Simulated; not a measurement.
# Screened interactions in WO3 (Pm-3m), part 2 of 2

How strongly is the local Coulomb interaction screened in WO3 (Pm-3m)?

Non-magnetic LDA, then constrained RPA, plane waves, PAW.

So far. Step 2 (LDA bands and orbital weights): The gap is indirect, with the least direct gap 1.05 eV higher. Step 3 (Constrained RPA: W t2g, bands c1 to c3, 4×4×4 mesh …): On the W t2g shell, screening brings the on-site interaction from 11.0 eV down to U = 2.03 eV.

**4. Constrained RPA: W t2g + anion p, bands v9 to c3, 4×4×4 mesh, medium accuracy**

Level of this step: constrained RPA on LDA, plane waves, PAW.

The input, input.yaml:

```yaml
crystal:
  lattice:
    - [0.0, -3.80620475, 0.0]
    - [0.0, 0.0, 3.80620475]
    - [-3.80620475, 0.0, 0.0]
  atoms:
    - { symbol: W, position: [0.0, 0.0, 0.0] }
    - { symbol: O, position: [0.0, 0.0, 0.5] }
    - { symbol: O, position: [0.0, 0.5, 0.0] }
    - { symbol: O, position: [0.5, 0.0, 0.0] }
kpoints:
  mp_grid: { grid: [6, 6, 6] }
hamiltonian:
  xc: lda
scf:
  occupations: { method: gaussian, width: 0.08 }
  n_extra_bands: 19
  max_iter: 150
  lower_state_search: "off"
output:
  crpa:
    kmesh: [4, 4, 4]
    target_bands: [v9, c3]
    projections:
      - { species: W, l: d, shell: 5, orbitals: [dxz, dyz, dxy] }
      - { species: O, l: p, shell: 2 }
  local_orbitals:
    kmesh: [8, 8, 8]
    orbitals:
      - { species: W, l: d, shell: 5, orbitals: [dxz, dyz, dxy] }
      - { species: O, l: p, shell: 2 }
    window: { bands: [v9, c3] }
    seedname: lo
```

On the command line:

```sh
> dft run input.yaml --threads 4 --pin off --max-ram 9216MiB --backend cpu --events-out ev --progress --plain --runs-dir out
```

Numbers of over 12 decimals in the logs are rounded to 6 here.

The program printed:

```text
[...]
Crystal: 4 atoms, lattice volume = 55.141 Å³
Basis set: ecut = 420 eV, 1045 PW (Γ)
Bands: 35, of which v1, the nominal top of the filled ones, is band 16 counted from 1 (15 counted from 0)
Symmetry: 48 space group operations
[...]
k-points: 20 of 216
[...]
SCF iter   1: F=—  HF=-11796.669797 eV  |F-HF|=—  |Δ(HF+E_count)|=         —  Δρ=1.96e-2  dr2=2.07e-1  ethr=1.77e-3  ⟨swp⟩=5.8  Hψ=3469  notcnv=0  defer=70
[...]
SCF iter   7: F=-11796.627436 eV  HF=-11796.627436 eV  |F-HF|=6.65e-9  |Δ(HF+E_count)|=   2.56e-7  Δρ=4.01e-6  dr2=1.30e-8  ethr=3.13e-10  ⟨swp⟩=7.5  Hψ=3313  notcnv=0
SCF 1 converged in 7 iterations: F = -11796.627436 eV  dr2 = 1.30e-8
[...]
cRPA screening: q 1/64
cRPA screening: q 2/64
cRPA screening: q 8/64 (q-point 3)
cRPA screening: q 11/64 (q-point 6)
cRPA screening: q 17/64 (q-point 7)
cRPA screening: q 29/64 (q-point 8)
cRPA screening: q 35/64 (q-point 11)
cRPA screening: q 38/64 (q-point 22)
cRPA screening: q 40/64 (q-point 23)
cRPA screening: q 46/64 (q-point 24)
cRPA screening: q 52/64 (q-point 27)
cRPA screening: q 58/64 (q-point 28)
cRPA screening: q 64/64 (q-point 43)
SCF converged after 7 iterations
Free energy (F): -11796.627436 eV
[...]
Internal energy: -11796.627436 eV  (E = F + TS)
E sigma→0 (E₀):  -11796.627436 eV
Entropy (-TS):   -0.000000 eV (-0.000 meV/atom)
Fermi energy:    5.979335 eV
[...]
--- Band table (eV; the first three rows and the last of 20) ---
  k-point 0: bands = [... 12 lower, 4.5331, 4.6637, 4.6637, 4.6637, 6.2346, 6.2346, 6.2346, 11.3520, ... 15 higher]
  k-point 1: bands = [... 12 lower, 3.9537, 4.4509, 4.6251, 4.6251, 6.2485, 7.4184, 7.4184, 11.3551, ... 15 higher]
  k-point 2: bands = [... 12 lower, 3.3889, 4.2969, 4.6337, 4.6337, 6.2766, 9.0306, 9.0306, 11.3614, ... 15 higher]
  k-point 19: bands = [... 12 lower, 0.2543, 5.7141, 5.7141, 5.7141, 11.1573, 11.1573, 11.1573, 14.4213, ... 15 higher]
[...]
χ-basis size per q: N_G = 192..211
[...]
Each shell's averages of U are screened by what lies outside the whole window alone: parameters of one model of all the shells.
    Site 0, 5D, 3 of 5 d orbitals (Wannier functions 1, 2, 3; wannier90's mr 2, 3, 5):
      screened: U = 6.7005 eV, U' = 5.6914 eV, J = 0.5064 eV
      screened, to within: U = 8.2e-3 eV, U' = 8.2e-3 eV, J = 7.4e-4 eV
      bare: V = 14.5959 eV, V' = 13.3152 eV, J = 0.6476 eV
    Site 1, 2P, 3 of 3 p orbitals (Wannier functions 4, 5, 6; wannier90's mr 1, 2, 3):
      screened: U = 8.4352 eV, U' = 6.8634 eV, J = 0.7079 eV
      screened, to within: U = 1.4e-2 eV, U' = 1.4e-2 eV, J = 9.7e-4 eV
      bare: V = 19.3744 eV, V' = 17.3534 eV, J = 0.8979 eV
    Site 2, 2P, 3 of 3 p orbitals (Wannier functions 7, 8, 9; wannier90's mr 1, 2, 3):
      screened: U = 8.4352 eV, U' = 6.8634 eV, J = 0.7079 eV
      screened, to within: U = 1.4e-2 eV, U' = 1.4e-2 eV, J = 9.7e-4 eV
      bare: V = 19.3744 eV, V' = 17.3534 eV, J = 0.8979 eV
    Site 3, 2P, 3 of 3 p orbitals (Wannier functions 10, 11, 12; wannier90's mr 1, 2, 3):
      screened: U = 8.4352 eV, U' = 6.8634 eV, J = 0.7079 eV
      screened, to within: U = 1.4e-2 eV, U' = 1.4e-2 eV, J = 9.7e-4 eV
      bare: V = 19.3744 eV, V' = 17.3534 eV, J = 0.8979 eV
[...]
```

Run time: 45 s. Hardware: 4 threads of Intel Xeon Platinum 8559C (Emerald Rapids), shared host; peak memory 0.65 GiB.

This step gave:

* U: 6.700 eV
* U prime (inter-orbital): 5.691 eV
* J: 0.5064 eV
* bare V: 14.60 eV
* bare J: 0.6476 eV
* stated bound on U: 0.008177 eV
* U over bare V: 0.4591
* electrons in the window: 18
* head of the constrained inverse dielectric matrix: 0.3555
* least eigenvalue of the projection's overlap: 0.5505
* target functions: 12
* bands in the sums: 38
* r.m.s. miss of the model bands: 5.59e-4 eV
* width of the target bands: 12.62 eV
* weight of the projected orbitals in the window: 0.9680

On the W t2g shell, screening brings the on-site interaction from 14.6 eV down to U = 6.70 eV.

Kanamori averages over each shell's functions. Crpa shells, by row:

```tsv
site	element	shell	orbitals	U (eV)	U' (eV)	J (eV)	bare V (eV)	bare V' (eV)	bare J (eV)	bound on U (eV)
1	W	5D	3	6.7	5.691	0.5064	14.6	13.32	0.6476	0.008177
2	O	2P	3	8.435	6.863	0.7079	19.37	17.35	0.8979	0.01335
3	O	2P	3	8.435	6.863	0.7079	19.37	17.35	0.8979	0.01335
4	O	2P	3	8.435	6.863	0.7079	19.37	17.35	0.8979	0.01335
```

Projected local orbitals of the target window. The electronic bands at the labelled points (eV, zero at the Fermi level; v1 is the highest filled band, c1 the lowest empty one):

```tsv
point	v4	v3	v2	v1	c1	c2	c3
Γ	-1.45	-1.32	-1.32	-1.32	0.26	0.26	0.26
halfway	-2.37	-1.61	-1.35	-1.35	0.28	2.29	2.29
X	-2.77	-1.76	-1.34	-1.34	0.31	3.79	3.79
halfway	-2.30	-2.29	-1.95	-0.85	2.31	3.80	4.30
M	-2.50	-2.21	-2.21	-0.28	3.81	3.81	5.15
halfway	-2.20	-2.04	-1.97	-1.02	2.22	2.38	3.15
Γ	-1.45	-1.32	-1.32	-1.32	0.26	0.26	0.26
halfway	-4.26	-1.18	-1.18	-0.89	2.96	3.26	3.26
R	-5.72	-0.27	-0.27	-0.27	5.18	5.18	5.18
halfway	-4.26	-1.08	-1.07	-0.74	3.17	4.24	4.40
X	-2.77	-1.76	-1.34	-1.34	0.31	3.79	3.79
jump to R	-5.72	-0.27	-0.27	-0.27	5.18	5.18	5.18
halfway	-5.05	-0.89	-0.89	-0.27	4.33	4.33	5.16
M	-2.50	-2.21	-2.21	-0.28	3.81	3.81	5.15
```

The same for Kohn-Sham, solved directly:

```tsv
point	v4	v3	v2	v1	c1	c2	c3
Γ	-1.45	-1.32	-1.32	-1.32	0.26	0.26	0.26
X	-2.77	-1.76	-1.34	-1.34	0.31	3.79	3.79
M	-2.50	-2.21	-2.21	-0.28	3.81	3.81	5.15
Γ	-1.45	-1.32	-1.32	-1.32	0.26	0.26	0.26
R	-5.72	-0.27	-0.27	-0.27	5.18	5.18	5.18
X	-2.77	-1.76	-1.34	-1.34	0.31	3.79	3.79
R	-5.72	-0.27	-0.27	-0.27	5.18	5.18	5.18
M	-2.50	-2.21	-2.21	-0.28	3.81	3.81	5.15
```

Onsite levels, by row:

```tsv
orbital	level less Fermi level (eV)
W1 dxz	0.4503
W1 dyz	0.4503
W1 dxy	0.4503
O2 pz	-1.377
O2 px	-4.997
O2 py	-1.377
O3 pz	-4.997
O3 px	-1.377
O3 py	-1.377
O4 pz	-1.377
O4 px	-1.377
O4 py	-4.997
```

Largest distinct elements between sites. Hoppings, by row:

```tsv
from	to	cell	distance (Å)	t (eV)
W1 dxy	O4 px	0 0 0	1.903	1.861
O2 px	O2 px	0 0 1	3.806	1.186
O4 pz	O4 pz	-1 0 0	3.806	-0.3438
O2 px	O4 px	-1 0 1	2.691	0.1788
O3 py	O4 pz	0 1 0	2.691	-0.1184
O4 px	O3 px	1 -1 0	2.691	-0.1145
O4 py	O3 pz	0 0 0	2.691	-0.069
O2 px	O2 px	0 0 -2	7.612	0.0595
O2 py	O2 py	1 0 0	3.806	0.0494
W1 dyz	O3 py	0 -2 0	5.709	-0.0329
W1 dxz	W1 dxz	0 -1 1	5.383	-0.0314
W1 dyz	W1 dyz	0 0 -1	3.806	-0.0286
```

**5. The windows together**

Times are wall times on 4 threads of Intel Xeon Platinum 8559C (Emerald Rapids), shared host, good to a factor of about two.

```tsv
target	bands	functions	width (eV)	bare V (eV)	U (eV)	U′ (eV)	J (eV)	U/V	time
W t2g	c1–c3	3	4.92	11.01	2.03	1.45	0.26	0.18	11 s
W t2g + anion p	v9–c3	12	12.62	14.60	6.70	5.69	0.51	0.46	45 s
```

**6. What came out**

```
W t2g           : U 2.03 eV, U′ 1.45 eV, J 0.26 eV, bare V 11.0 eV
W t2g + anion p : U 6.70 eV, U′ 5.69 eV, J 0.51 eV, bare V 14.6 eV
method          : constrained RPA on non-magnetic LDA, 4×4×4 mesh, static; search for lower states off
```

What this shows: For W t2g, screening cuts the on-site interaction from 11.01 eV to 2.03 eV (18 %), while J goes only from 0.36 eV to 0.26 eV: the monopole is screened far more than the multipoles. U − 2J differs from U′ by +0.06 eV, so the Kanamori relation holds well. U is 0.41 times the width of the target bands. With the window W t2g + anion p U becomes 6.70 eV and the bare V 14.60 eV, so U/V goes from 0.18 to 0.46. The window W t2g is empty, so it holds no transition to leave out and its U is the fully screened RPA value. The parent state is non-magnetic and the interaction static (zero frequency); U depends on the window and the orbitals, so it belongs to this model alone. Spin-orbit coupling, which is strong for atoms this heavy, is left out. A window that holds the anion p bands defines a model with explicit ligands; its U belongs to that model and is not the U of DFT+U.

[Paths, hosts, dates, memory and timing lines, banners, echoed tables and standing remarks are left out of the program output.]

[Logs are printed without paths, hosts, clocks, repeated set-up lines and the standing remarks that a program may print on its own settings, such as how far it seeks lower states.]

[Runs of the session that timed out or met a known fault of the program may be left out.]

[Hosts, paths, dates, database ids (printed as entryN), source tags and the programs' standing remarks are cut or masked in the printed files.]
